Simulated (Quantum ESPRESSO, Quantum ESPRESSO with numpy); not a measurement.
Records of electronic-structure calculations.

## What limits the mobility in BaO2

The structure is orthorhombic, space group Cmmm (No. 65). Conventional cell: a = 3.909 Å, b = 6.816 Å, c = 3.460 Å, α = 90.00°, β = 90.00°, γ = 90.00°. Nearest to Ba lie 12 O at 2.71 to 3.18 Å. Nearest to O lie 1 O at 1.48 Å and 6 Ba at 2.71 to 3.18 Å. Farther neighbours and most contacts between anions are not listed.

```xyz
3
Lattice="1.9543 -3.4082 0.0000 1.9543 3.4082 0.0000 0.0000 0.0000 3.4601" Properties=species:S:1:pos:R:3 pbc="T T T"
Ba    0.0000    0.0000    0.0000
O     1.9543    0.7407    1.7301
O     1.9543   -0.7407    1.7301
```

```yaml
method: DFT LDA, scalar-relativistic, plane waves, GBRV ultrasoft pseudopotentials
program: Quantum ESPRESSO 7.5 and Quantum ESPRESSO with numpy post-processing
settings_of_one_run: cutoff 45 Ry, 8×8×6 k-mesh, fixed occupations, acoustic sum rule “simple”, q direction (0, 0, 1)
notes: The continuum model cannot tell whether a carrier traps itself on a few atoms, as holes do in many halides and oxides. Two models stand side by side: the polaron model dresses the carrier and counts polar modes alone, while the relaxation-time model keeps the bare mass and adds acoustic and impurity scattering, so their mobilities need not agree. Hellwarth’s formula also reads low where kT is well under the phonon energy, by about 3kT/2ħω. These are closed-form models on parabolic, isotropic bands, good for trends. They leave out intervalley, optical deformation and piezoelectric scattering, so where polar coupling is weak the mobilities can be several times too high, for holes up to ten times. Semilocal functionals usually give gaps that are too small, and light masses that are too light along with them. Spin–orbit coupling is left out, which can shift and split bands of the heavier elements.
electron_polaron: α = 2.74, binding 133 meV, Hellwarth mobility (polar modes) 14.3 cm²/Vs at 300 K
hole_polaron: α = 4.25, binding 213 meV, Hellwarth mobility (polar modes) 3.6 cm²/Vs at 300 K
electron_mobility_model_300_k_1e17_cm_minus3: 39 cm²/Vs
electron_hydrogenic_level: 7.31 meV, effective-mass donor or acceptor, conductivity mass and static constant
electron_bohr_radius: 30.9 Å
hole_hydrogenic_level: 12.1 meV, effective-mass donor or acceptor, conductivity mass and static constant
hole_bohr_radius: 18.6 Å
wannier_exciton_binding: 264, 4.56 meV, with eps_inf and with eps_static
```

Both carriers couple with intermediate strength, and form large polarons of raised mass. No relaxation-time mobility is given for the hole: its polar coupling is too strong for a scattering picture.

Measured cost of this study's runs, whether or not they are used above (LDA, BaO2, 3 atoms, cutoff 45 Ry), on shared hosts:

| program | run | k-mesh | dense mesh | hardware | runs | wall time |
| --- | --- | --- | --- | --- | --- | --- |
| Quantum ESPRESSO's pw.x | SCF | 6×6×6 | – | 4 MPI ranks of Arm Neoverse V2 | 1 | 6.6 s |
| Quantum ESPRESSO's pw.x | cell relaxation | 8×8×6 | – | 4 MPI ranks of Arm Neoverse V2 | 1 | 2.5 min |
| Quantum ESPRESSO's pw.x | SCF | 8×8×6 | – | 4 MPI ranks of Arm Neoverse V2 | 1 | 8.7 s |
| Quantum ESPRESSO's pw.x | states at fixed density | 12×12×12 | 12×12×12 | 4 MPI ranks of Arm Neoverse V2 | 1 | 19 s |
| Quantum ESPRESSO's pw.x | bands at fixed density | – | – | 4 MPI ranks of Arm Neoverse V2 | 10 | 1.2 to 16 s each |
| Quantum ESPRESSO's pw.x | relaxation of atoms | 6×6×6 | – | 4 MPI ranks of Arm Neoverse V2 | 8 | 7.4 to 18 s each |
| Quantum ESPRESSO's ph.x | phonons by linear response | 8×8×6 | – | 4 MPI ranks of Arm Neoverse V2 | 1 | 2.7 min |
| Quantum ESPRESSO's dynmat.x | zone-centre modes, IR and Raman | 8×8×6 | – | 1 thread of Arm Neoverse V2 | 3 | 0.47 s each |

Each time is that of one step. Some steps read the files of earlier runs, which need not all be listed here.

[Launcher and loader lines and one remark on files are left out of these logs.]

[Logs are printed without paths, hosts, clocks, repeated set-up lines and the standing remarks that a program may print on its own settings, such as how far it seeks lower states.]

[Hosts, paths, dates, database ids (printed as entryN), source tags and the programs' standing remarks are cut or masked in the printed files.]
